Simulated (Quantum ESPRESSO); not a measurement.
**Magnetic state of NiC2S2N2 from several starts**

Does NiC2S2N2 prefer parallel or opposed moments, or none?

Program: Quantum ESPRESSO 7.5. Level of theory: PBE with U = 6 eV on Ni d (ortho-atomic projectors); plane waves with GBRV 1.5 PBE potentials, no spin-orbit coupling. Results are calculated unless marked as measured.

This is a report of a sequence of runs, with most program output left out.

### Step 1. The structure

The structure is monoclinic, space group C2/m (No. 12). Conventional cell: a = 10.507 Å, b = 3.619 Å, c = 6.163 Å, α = 90.00°, β = 107.51°, γ = 90.00°. Nearest to Ni lie 2 N at 1.98 Å and 4 S at 2.48 Å. C has 1 N at 1.19 Å and 1 S at 1.59 Å nearest. S has 1 C at 1.59 Å and 2 Ni at 2.48 Å nearest. Nearest to N lie 1 C at 1.19 Å and 1 Ni at 1.98 Å. Farther neighbours and most contacts between anions are not listed.

Structure file:

```cif
data_structure
_symmetry_space_group_name_H-M 'C2/m'
_symmetry_Int_Tables_number 12
_cell_length_a 10.5070
_cell_length_b 3.6189
_cell_length_c 6.1625
_cell_angle_alpha 90.000
_cell_angle_beta 107.509
_cell_angle_gamma 90.000
_cell_volume 223.47
loop_
_atom_site_label
_atom_site_type_symbol
_atom_site_symmetry_multiplicity
_atom_site_Wyckoff_symbol
_atom_site_fract_x
_atom_site_fract_y
_atom_site_fract_z
_atom_site_occupancy
Ni1 Ni 2 a 0.00000 0.00000 0.00000 1
C1 C 4 i 0.76330 0.00000 0.20860 1
S1 S 4 i 0.62220 0.00000 0.25430 1
N1 N 4 i 0.86750 0.00000 0.16990 1
```

The cell comes from the Crystallography Open Database.

### Step 2. Start 1: ferro +

The signs are those of the starting moments on the seeded atoms, the atoms that are given a moment.

pw.in

```
&CONTROL
  calculation = 'scf'
  prefix = 'pwscf'
  outdir = './tmp'
  pseudo_dir = './pseudo'
  disk_io = 'nowf'
/
&SYSTEM
  ibrav = 0
  celldm(1) = 8
  nat = 7
  ntyp = 4
  ecutwfc = 40
  ecutrho = 280
  nbnd = 35
  occupations = 'smearing'
  smearing = 'fd'
  degauss = 0.00367493
  nspin = 2
  starting_magnetization(1) = 0.1111
  starting_magnetization(2) = 0
  starting_magnetization(3) = 0
  starting_magnetization(4) = 0
/
&ELECTRONS
  conv_thr = 1.4d-08
  electron_maxstep = 150
  mixing_beta = 0.3
/
ATOMIC_SPECIES
Ni     58.6934 ni_pbe_v1.4.uspp.F.UPF
C      12.0110 c_pbe_v1.2.uspp.F.UPF
S      32.0600 s_pbe_v1.4.uspp.F.UPF
N      14.0070 n_pbe_v1.2.uspp.F.UPF
CELL_PARAMETERS alat
   1.2409595244652   -0.4274194359467    0.0000000000000
   1.2409595244652    0.4274194359467    0.0000000000000
  -0.4379508051840    0.0000000000000    1.3882420918295
ATOMIC_POSITIONS crystal
Ni      0.0000000000    0.0000000000    0.0000000000
C       0.7633000000    0.7633000000    0.2086000000
C       0.2367000000    0.2367000000    0.7914000000
S       0.6222000000    0.6222000000    0.2543000000
S       0.3778000000    0.3778000000    0.7457000000
N       0.8675000000    0.8675000000    0.1699000000
N       0.1325000000    0.1325000000    0.8301000000
K_POINTS automatic
8 8 4 0 0 0
HUBBARD {ortho-atomic}
U Ni-3d 6.0000
```

The run is started by

```bash
$ OMP_NUM_THREADS=1 mpirun -n 4 pw.x -nk 4 -in pw.in > pw.out
```

It took 70 s on 4 MPI ranks of AMD EPYC 9R45, shared host; peak memory 0.92 GiB.

Spin moment in the atom's sphere by atom:

| atom | spin moment in the atom's sphere (μB) |
| --- | --- |
| Ni1 | 1.56 |
| C2 | 0.00 |
| C3 | 0.00 |
| S4 | 0.04 |
| S5 | 0.04 |
| N6 | 0.04 |
| N7 | 0.04 |

This step gave:

```yaml
smearing_term_ts: 1.45e-9 eV
magnetization: 2 μB
absolute_magnetization: 2.126 μB
final_state: ferromagnetic
```

Spin density in the ac plane of the conventional cell at fractional y = 0.000, with atoms of Ni and C and S and N within 0.2 Å of it.

Values in e/Å³, 9 rows by 16 columns, each cell a mean:
```
1.3 0.0 0.0 0.0 0.0 0.0 0.0 0.0 0.0 0.0 0.0 0.0 0.0 0.0 0.0 0.5
0.0 0.0 0.0 0.0 0.0 0.0 0.0 0.0 0.0 0.0 0.0 0.0 0.0 0.0 0.0 0.0
0.0 0.0 0.0 0.0 0.0 0.0 0.0 0.0 0.0 0.0 0.0 0.0 0.0 0.0 0.0 0.0
0.0 0.0 0.0 0.0 0.0 0.0 0.0 0.0 0.0 0.0 0.0 0.0 0.0 0.0 0.0 0.0
0.0 0.0 0.0 0.0 0.0 0.0 0.0 0.0 0.0 0.0 0.0 0.0 0.0 0.0 0.0 0.0
0.0 0.0 0.0 0.0 0.0 0.0 0.0 0.0 0.0 0.0 0.0 0.0 0.0 0.0 0.0 0.0
0.0 0.0 0.0 0.0 0.0 0.0 0.0 0.0 0.0 0.0 0.0 0.0 0.0 0.0 0.0 0.0
0.0 0.0 0.0 0.0 0.0 0.0 0.0 0.0 0.0 0.0 0.0 0.0 0.0 0.0 0.1 0.0
1.6 0.0 0.0 0.0 0.0 0.0 0.0 0.0 0.0 0.0 0.0 0.0 0.0 0.0 0.0 1.4
```
Columns run along a (10.5 Å), rows up along c (6.2 Å), edges of the conventional cell, whose origin can differ from the input's. Atoms in or near the plane, at fractional coordinates: Ni at (0.00, 0.00), C at (0.76, 0.21), C at (0.24, 0.79), S at (0.62, 0.25), S at (0.38, 0.75), N at (0.87, 0.17), N at (0.13, 0.83).

Valence density in the ac plane of the conventional cell at fractional y = 0.000, with atoms of Ni and C and S and N within 0.2 Å of it. It is the smooth field of the valence electrons, not physical close to the nuclei.

Ten steps, logarithmic in the rise over the least value, from '0' (0 e/Å³) to '9' (37 e/Å³), each cell a mean:
```
952222111000110000000000000259
522444322212211000000000000135
113545433322221000000000000011
013444434322221000000000000000
012333333322221000000000000000
001111122222210000000000000000
000000001122100000000000000000
000000000111000000000000000000
000000000000000000000000000000
000000000000000000111100000000
000000000000000001222211100000
000000000000000012222222222110
000000000000000022223333344320
000000000000000122223333454421
321000000000000122222233444422
863100000000000011111122333225
983110000000000000000001111149
```
Columns run along a (10.5 Å), rows up along c (6.2 Å), edges of the conventional cell, whose origin can differ from the input's. Atoms in or near the plane, at fractional coordinates: Ni at (0.00, 0.00), C at (0.76, 0.21), C at (0.24, 0.79), S at (0.62, 0.25), S at (0.38, 0.75), N at (0.87, 0.17), N at (0.13, 0.83).

### Step 3. Run 2, typed as antiferro q=(0,1/2,0) +−

The cell is doubled to 14 atoms to hold this order. The wavevector q is in fractions of the reciprocal vectors of the crystal's primitive cell, as the cells of these inputs are built from it; moments change sign between cells as cos(2π q·R).

pw.in

```
&CONTROL
  calculation = 'scf'
  prefix = 'pwscf'
  outdir = './tmp'
  pseudo_dir = './pseudo'
  disk_io = 'nowf'
/
&SYSTEM
  ibrav = 0
  celldm(1) = 8
  nat = 14
  ntyp = 5
  ecutwfc = 40
  ecutrho = 280
  nbnd = 64
  occupations = 'smearing'
  smearing = 'fd'
  degauss = 0.00367493
  nspin = 2
  starting_magnetization(1) = 0.1111
  starting_magnetization(2) = -0.1111
  starting_magnetization(3) = 0
  starting_magnetization(4) = 0
  starting_magnetization(5) = 0
/
&ELECTRONS
  conv_thr = 2.8d-08
  electron_maxstep = 150
  mixing_beta = 0.3
/
ATOMIC_SPECIES
Ni1    58.6934 ni_pbe_v1.4.uspp.F.UPF
Ni2    58.6934 ni_pbe_v1.4.uspp.F.UPF
C      12.0110 c_pbe_v1.2.uspp.F.UPF
S      32.0600 s_pbe_v1.4.uspp.F.UPF
N      14.0070 n_pbe_v1.2.uspp.F.UPF
CELL_PARAMETERS alat
   1.2409595244652   -0.4274194359467    0.0000000000000
   2.4819190489304    0.8548388718934    0.0000000000000
  -0.4379508051840    0.0000000000000    1.3882420918295
ATOMIC_POSITIONS crystal
Ni1     0.0000000000    0.0000000000    0.0000000000
Ni2     0.0000000000    0.5000000000    0.0000000000
C       0.7633000000    0.3816500000    0.2086000000
C       0.7633000000    0.8816500000    0.2086000000
C       0.2367000000    0.1183500000    0.7914000000
C       0.2367000000    0.6183500000    0.7914000000
S       0.6222000000    0.3111000000    0.2543000000
S       0.6222000000    0.8111000000    0.2543000000
S       0.3778000000    0.1889000000    0.7457000000
S       0.3778000000    0.6889000000    0.7457000000
N       0.8675000000    0.4337500000    0.1699000000
N       0.8675000000    0.9337500000    0.1699000000
N       0.1325000000    0.0662500000    0.8301000000
N       0.1325000000    0.5662500000    0.8301000000
K_POINTS automatic
8 4 4 0 0 0
HUBBARD {ortho-atomic}
U Ni1-3d 6.0000
U Ni2-3d 6.0000
```

The job ended after 5 min (4 MPI ranks; peak memory 2.1 GiB; 20 min of CPU time).

Spin moment in the atom's sphere by atom:

```csv
atom,spin moment in the atom's sphere (μB)
Ni1,1.56
Ni2,-1.56
C3,0.00
C4,0.00
C5,0.00
C6,0.00
S7,0.00
S8,0.00
S9,0.00
S10,0.00
N11,-0.02
N12,0.02
N13,0.02
N14,-0.02
```

Numbers from this step:

```yaml
smearing_term_ts: 1.30e-9 eV
magnetization: 0 μB
absolute_magnetization: 3.876 μB
final_state: antiferromagnetic
```

Spin density in the bc plane at fractional x = 0.000, with atoms of Ni within 0.2 Å of it.

Ten even steps from '_' (-4.8 e/Å³) to '@' (4.5 e/Å³), each cell a mean:
```
%%**++++++++++++++++++++++++==::::==++++++++++++++++++++++++##
++++++++++++++++++++++++++++==++==++++++++++++++++++++++++++++
++++++++++++++++++++++++++++++++++++++++++++++++++++++++++++++
++++++++++++++++++++++++++++++++++++++++++++++++++++++++++++++
++++++++++++++++++++++++++++++++++++++++++++++++++++++++++++++
++++++++++++++++++++++++++++++++++++++++++++++++++++++++++++++
++++++++++++++++++++++++++++++++++++++++++++++++++++++++++++++
++++++++++++++++++++++++++++++++++++++++++++++++++++++++++++++
++++++++++++++++++++++++++++++++++++++++++++++++++++++++++++++
++++++++++++++++++++++++++++++++++++++++++++++++++++++++++++++
++++++++++++++++++++++++++++++++++++++++++++++++++++++++++++++
++++++++++++++++++++++++++++++++++++++++++++++++++++++++++++++
++++++++++++++++++++++++++++++++++++++++++++++++++++++++++++++
++++++++++++++++++++++++++++++++++++++++++++++++++++++++++++++
++++++++++++++++++++++++++++++++++++++++++++++++++++++++++++++
++++++++++++++++++++++++++++========++++++++++++++++++++++++**
@@**++++++++++++++++++++++++--__..==++++++++++++++++++++++++%%
```
Columns run along b (11.1 Å), rows up along c (6.2 Å). Atoms in or near the plane, at fractional coordinates: Ni at (0.00, 0.00), Ni at (0.50, 0.00).

Valence density in the bc plane at fractional x = 0.000, with atoms of Ni within 0.2 Å of it. It is the smooth field of the valence electrons, not physical close to the nuclei.

Ten steps, logarithmic in the rise over the least value, from '0' (0 e/Å³) to '9' (39 e/Å³), each cell a mean:
```
9521110000001379731111000000158
4223321000000245322321100000135
1134322100000111123432110000011
0123322110000000123332110000000
0112211100000000012211100000000
0001000000000000000100000000000
0000000000000000000000000000000
0000000000000000000000000000000
0000000000000000000000000000000
0000000000000000000000000000000
0000000000000000000000000000000
0000000001111100000000001111110
0000000011223210000000011223320
0000000012234311100000011234321
3210000011233212321000001233322
8621000001122137741000000122225
9731000000011279951000000001149
```
Columns run along b (11.1 Å), rows up along c (6.2 Å). Atoms in or near the plane, at fractional coordinates: Ni at (0.00, 0.00), Ni at (0.50, 0.00).

### Step 4. Run 3 (antiferro q=(1/2,1/2,0) +−)

The cell is doubled to 14 atoms to hold this order.

pw.in

```
&CONTROL
  calculation = 'scf'
  prefix = 'pwscf'
  outdir = './tmp'
  pseudo_dir = './pseudo'
  disk_io = 'nowf'
/
&SYSTEM
  ibrav = 0
  celldm(1) = 8
  nat = 14
  ntyp = 5
  ecutwfc = 40
  ecutrho = 280
  nbnd = 64
  occupations = 'smearing'
  smearing = 'fd'
  degauss = 0.00367493
  nspin = 2
  starting_magnetization(1) = 0.1111
  starting_magnetization(2) = -0.1111
  starting_magnetization(3) = 0
  starting_magnetization(4) = 0
  starting_magnetization(5) = 0
/
&ELECTRONS
  conv_thr = 2.8d-08
  electron_maxstep = 150
  mixing_beta = 0.3
/
ATOMIC_SPECIES
Ni1    58.6934 ni_pbe_v1.4.uspp.F.UPF
Ni2    58.6934 ni_pbe_v1.4.uspp.F.UPF
C      12.0110 c_pbe_v1.2.uspp.F.UPF
S      32.0600 s_pbe_v1.4.uspp.F.UPF
N      14.0070 n_pbe_v1.2.uspp.F.UPF
CELL_PARAMETERS alat
   2.4819190489304   -0.8548388718934    0.0000000000000
   2.4819190489304    0.0000000000000    0.0000000000000
  -0.4379508051840    0.0000000000000    1.3882420918295
ATOMIC_POSITIONS crystal
Ni1     0.0000000000    0.0000000000    0.0000000000
Ni2     0.5000000000    0.0000000000    0.0000000000
C       0.0000000000    0.7633000000    0.2086000000
C       0.5000000000    0.7633000000    0.2086000000
C       0.0000000000    0.2367000000    0.7914000000
C       0.5000000000    0.2367000000    0.7914000000
S       0.0000000000    0.6222000000    0.2543000000
S       0.5000000000    0.6222000000    0.2543000000
S       0.0000000000    0.3778000000    0.7457000000
S       0.5000000000    0.3778000000    0.7457000000
N       0.0000000000    0.8675000000    0.1699000000
N       0.5000000000    0.8675000000    0.1699000000
N       0.0000000000    0.1325000000    0.8301000000
N       0.5000000000    0.1325000000    0.8301000000
K_POINTS automatic
4 8 4 0 0 0
HUBBARD {ortho-atomic}
U Ni1-3d 6.0000
U Ni2-3d 6.0000
```

It took 4.3 min on 4 MPI ranks; peak memory 2.1 GiB; 17 min of CPU time.

Spin moment in the atom's sphere by atom:

| atom | spin moment in the atom's sphere (μB) |
| --- | --- |
| Ni1 | 1.55 |
| Ni2 | -1.55 |
| C3 | 0.00 |
| C4 | 0.00 |
| C5 | 0.00 |
| C6 | 0.00 |
| S7 | -0.03 |
| S8 | 0.03 |
| S9 | -0.03 |
| S10 | 0.03 |
| N11 | -0.01 |
| N12 | 0.01 |
| N13 | -0.01 |
| N14 | 0.01 |

This step gave:

| Quantity | Value |
| --- | --- |
| smearing term TS | 2.75e-9 eV |
| magnetization | 0 μB |
| absolute magnetization | 3.985 μB |
| final state | antiferromagnetic |

### Step 5. Run 4 (antiferro q=(0,0,1/2) +−)

The cell is doubled to 14 atoms to hold this order.

pw.in

```
&CONTROL
  calculation = 'scf'
  prefix = 'pwscf'
  outdir = './tmp'
  pseudo_dir = './pseudo'
  disk_io = 'nowf'
/
&SYSTEM
  ibrav = 0
  celldm(1) = 8
  nat = 14
  ntyp = 5
  ecutwfc = 40
  ecutrho = 280
  nbnd = 64
  occupations = 'smearing'
  smearing = 'fd'
  degauss = 0.00367493
  nspin = 2
  starting_magnetization(1) = 0.1111
  starting_magnetization(2) = -0.1111
  starting_magnetization(3) = 0
  starting_magnetization(4) = 0
  starting_magnetization(5) = 0
/
&ELECTRONS
  conv_thr = 2.8d-08
  electron_maxstep = 150
  mixing_beta = 0.3
/
ATOMIC_SPECIES
Ni1    58.6934 ni_pbe_v1.4.uspp.F.UPF
Ni2    58.6934 ni_pbe_v1.4.uspp.F.UPF
C      12.0110 c_pbe_v1.2.uspp.F.UPF
S      32.0600 s_pbe_v1.4.uspp.F.UPF
N      14.0070 n_pbe_v1.2.uspp.F.UPF
CELL_PARAMETERS alat
   1.2409595244652   -0.4274194359467    0.0000000000000
   1.2409595244652    0.4274194359467    0.0000000000000
  -0.8759016103680    0.0000000000000    2.7764841836591
ATOMIC_POSITIONS crystal
Ni1     0.0000000000    0.0000000000    0.0000000000
Ni2     0.0000000000    0.0000000000    0.5000000000
C       0.7633000000    0.7633000000    0.1043000000
C       0.7633000000    0.7633000000    0.6043000000
C       0.2367000000    0.2367000000    0.3957000000
C       0.2367000000    0.2367000000    0.8957000000
S       0.6222000000    0.6222000000    0.1271500000
S       0.6222000000    0.6222000000    0.6271500000
S       0.3778000000    0.3778000000    0.3728500000
S       0.3778000000    0.3778000000    0.8728500000
N       0.8675000000    0.8675000000    0.0849500000
N       0.8675000000    0.8675000000    0.5849500000
N       0.1325000000    0.1325000000    0.4150500000
N       0.1325000000    0.1325000000    0.9150500000
K_POINTS automatic
8 8 2 0 0 0
HUBBARD {ortho-atomic}
U Ni1-3d 6.0000
U Ni2-3d 6.0000
```

The job ended after 3.3 min (4 MPI ranks; peak memory 1.7 GiB; 13 min of CPU time).

This step gave:

```
smearing term TS       : 2.09e-9 eV
magnetization          : 0 μB
absolute magnetization : 4.239 μB
final state            : antiferromagnetic
largest moment         : 1.561 μB
```

### Step 6. Run 5 (no spin polarisation)

pw.in

```
&CONTROL
  calculation = 'scf'
  prefix = 'pwscf'
  outdir = './tmp'
  pseudo_dir = './pseudo'
  disk_io = 'nowf'
/
&SYSTEM
  ibrav = 0
  celldm(1) = 8
  nat = 7
  ntyp = 4
  ecutwfc = 40
  ecutrho = 280
  nbnd = 34
  occupations = 'smearing'
  smearing = 'fd'
  degauss = 0.00367493
/
&ELECTRONS
  conv_thr = 1.4d-08
  electron_maxstep = 150
  mixing_beta = 0.3
/
ATOMIC_SPECIES
Ni     58.6934 ni_pbe_v1.4.uspp.F.UPF
C      12.0110 c_pbe_v1.2.uspp.F.UPF
S      32.0600 s_pbe_v1.4.uspp.F.UPF
N      14.0070 n_pbe_v1.2.uspp.F.UPF
CELL_PARAMETERS alat
   1.2409595244652   -0.4274194359467    0.0000000000000
   1.2409595244652    0.4274194359467    0.0000000000000
  -0.4379508051840    0.0000000000000    1.3882420918295
ATOMIC_POSITIONS crystal
Ni      0.0000000000    0.0000000000    0.0000000000
C       0.7633000000    0.7633000000    0.2086000000
C       0.2367000000    0.2367000000    0.7914000000
S       0.6222000000    0.6222000000    0.2543000000
S       0.3778000000    0.3778000000    0.7457000000
N       0.8675000000    0.8675000000    0.1699000000
N       0.1325000000    0.1325000000    0.8301000000
K_POINTS automatic
8 8 4 0 0 0
HUBBARD {ortho-atomic}
U Ni-3d 6.0000
```

Wall time 32 s (4 MPI ranks); peak memory 0.63 GiB; 2.1 min of CPU time.

Read from the output:

| Quantity | Value |
| --- | --- |
| smearing term TS | 0.001039 eV |
| final state | non-magnetic (no spin polarisation) |

### Step 7. The states side by side

An order is kept where moments of 0.15 μB or more survive with the typed signs; meshes match where a doubled cell samples the same k points as the first cell.

Orders:

```
                     start        final state  typed order kept  energy over the lowest (meV a seeded atom)  largest site moment (μB)  net moment (μB a cell of the first run)  mesh matched  CPU time (s)
                   ferro +      ferromagnetic               yes                                       1.796                     1.562                                        2           yes         277.8
  antiferro q=(0,1/2,0) +-  antiferromagnetic               yes                                       9.769                     1.561                                        0           yes          1197
antiferro q=(1/2,1/2,0) +-  antiferromagnetic               yes                                       2.114                     1.555                                        0           yes          1022
  antiferro q=(0,0,1/2) +-  antiferromagnetic               yes                                           0                     1.561                                        0           yes         791.5
      no spin polarisation       non-magnetic                 -                                        1098                         0                                        0           yes         126.3
```

### Step 8. Occupations of the corrected shells in the lowest state

Occupations of the Hubbard shells:

| block | type | shell | spin | electrons | occupation numbers |
| --- | --- | --- | --- | --- | --- |
| 1 | Ni1 | 3d | up | 4.948 | 0.983 0.988 0.991 0.992 0.993 |
| 1 | Ni1 | 3d | down | 3.355 | 0.190 0.219 0.978 0.981 0.988 |
| 2 | Ni2 | 3d | up | 3.355 | 0.190 0.219 0.978 0.981 0.988 |
| 2 | Ni2 | 3d | down | 4.948 | 0.983 0.988 0.991 0.992 0.993 |

### Step 9. Results

```
lowest state found                       : antiferromagnetic (from antiferro q=(0,0,1/2) +-)
largest site moment                      : 1.56 μB
next state with moments                  : ferromagnetic, 1.80 meV a seeded atom higher
state without moments (under the same U) : 1098 meV a seeded atom higher
```

What this shows: The two lowest states lie so close that the mesh, the smearing, the functional or spin–orbit coupling could swap them. Under a U the spinless run pays the Hubbard penalty of a partly filled shell, so its energy overstates what forming the moments gains. This is the lowest of 5 collinear or spinless starts, no proof of the ground state.

[Logs and program files are shortened in this print: banners, set-up blocks, solver, clock and traceback lines can be left out without a mark of their own.]

[Logs are printed without paths, hosts, clocks, repeated set-up lines and the standing remarks that a program may print on its own settings, such as how far it seeks lower states.]

[Hosts, paths, dates, database ids (printed as entryN), source tags and the programs' standing remarks are cut or masked in the printed files.]

[Where a cell is said to come from a database of computed structures, the database is the Materials Project.]
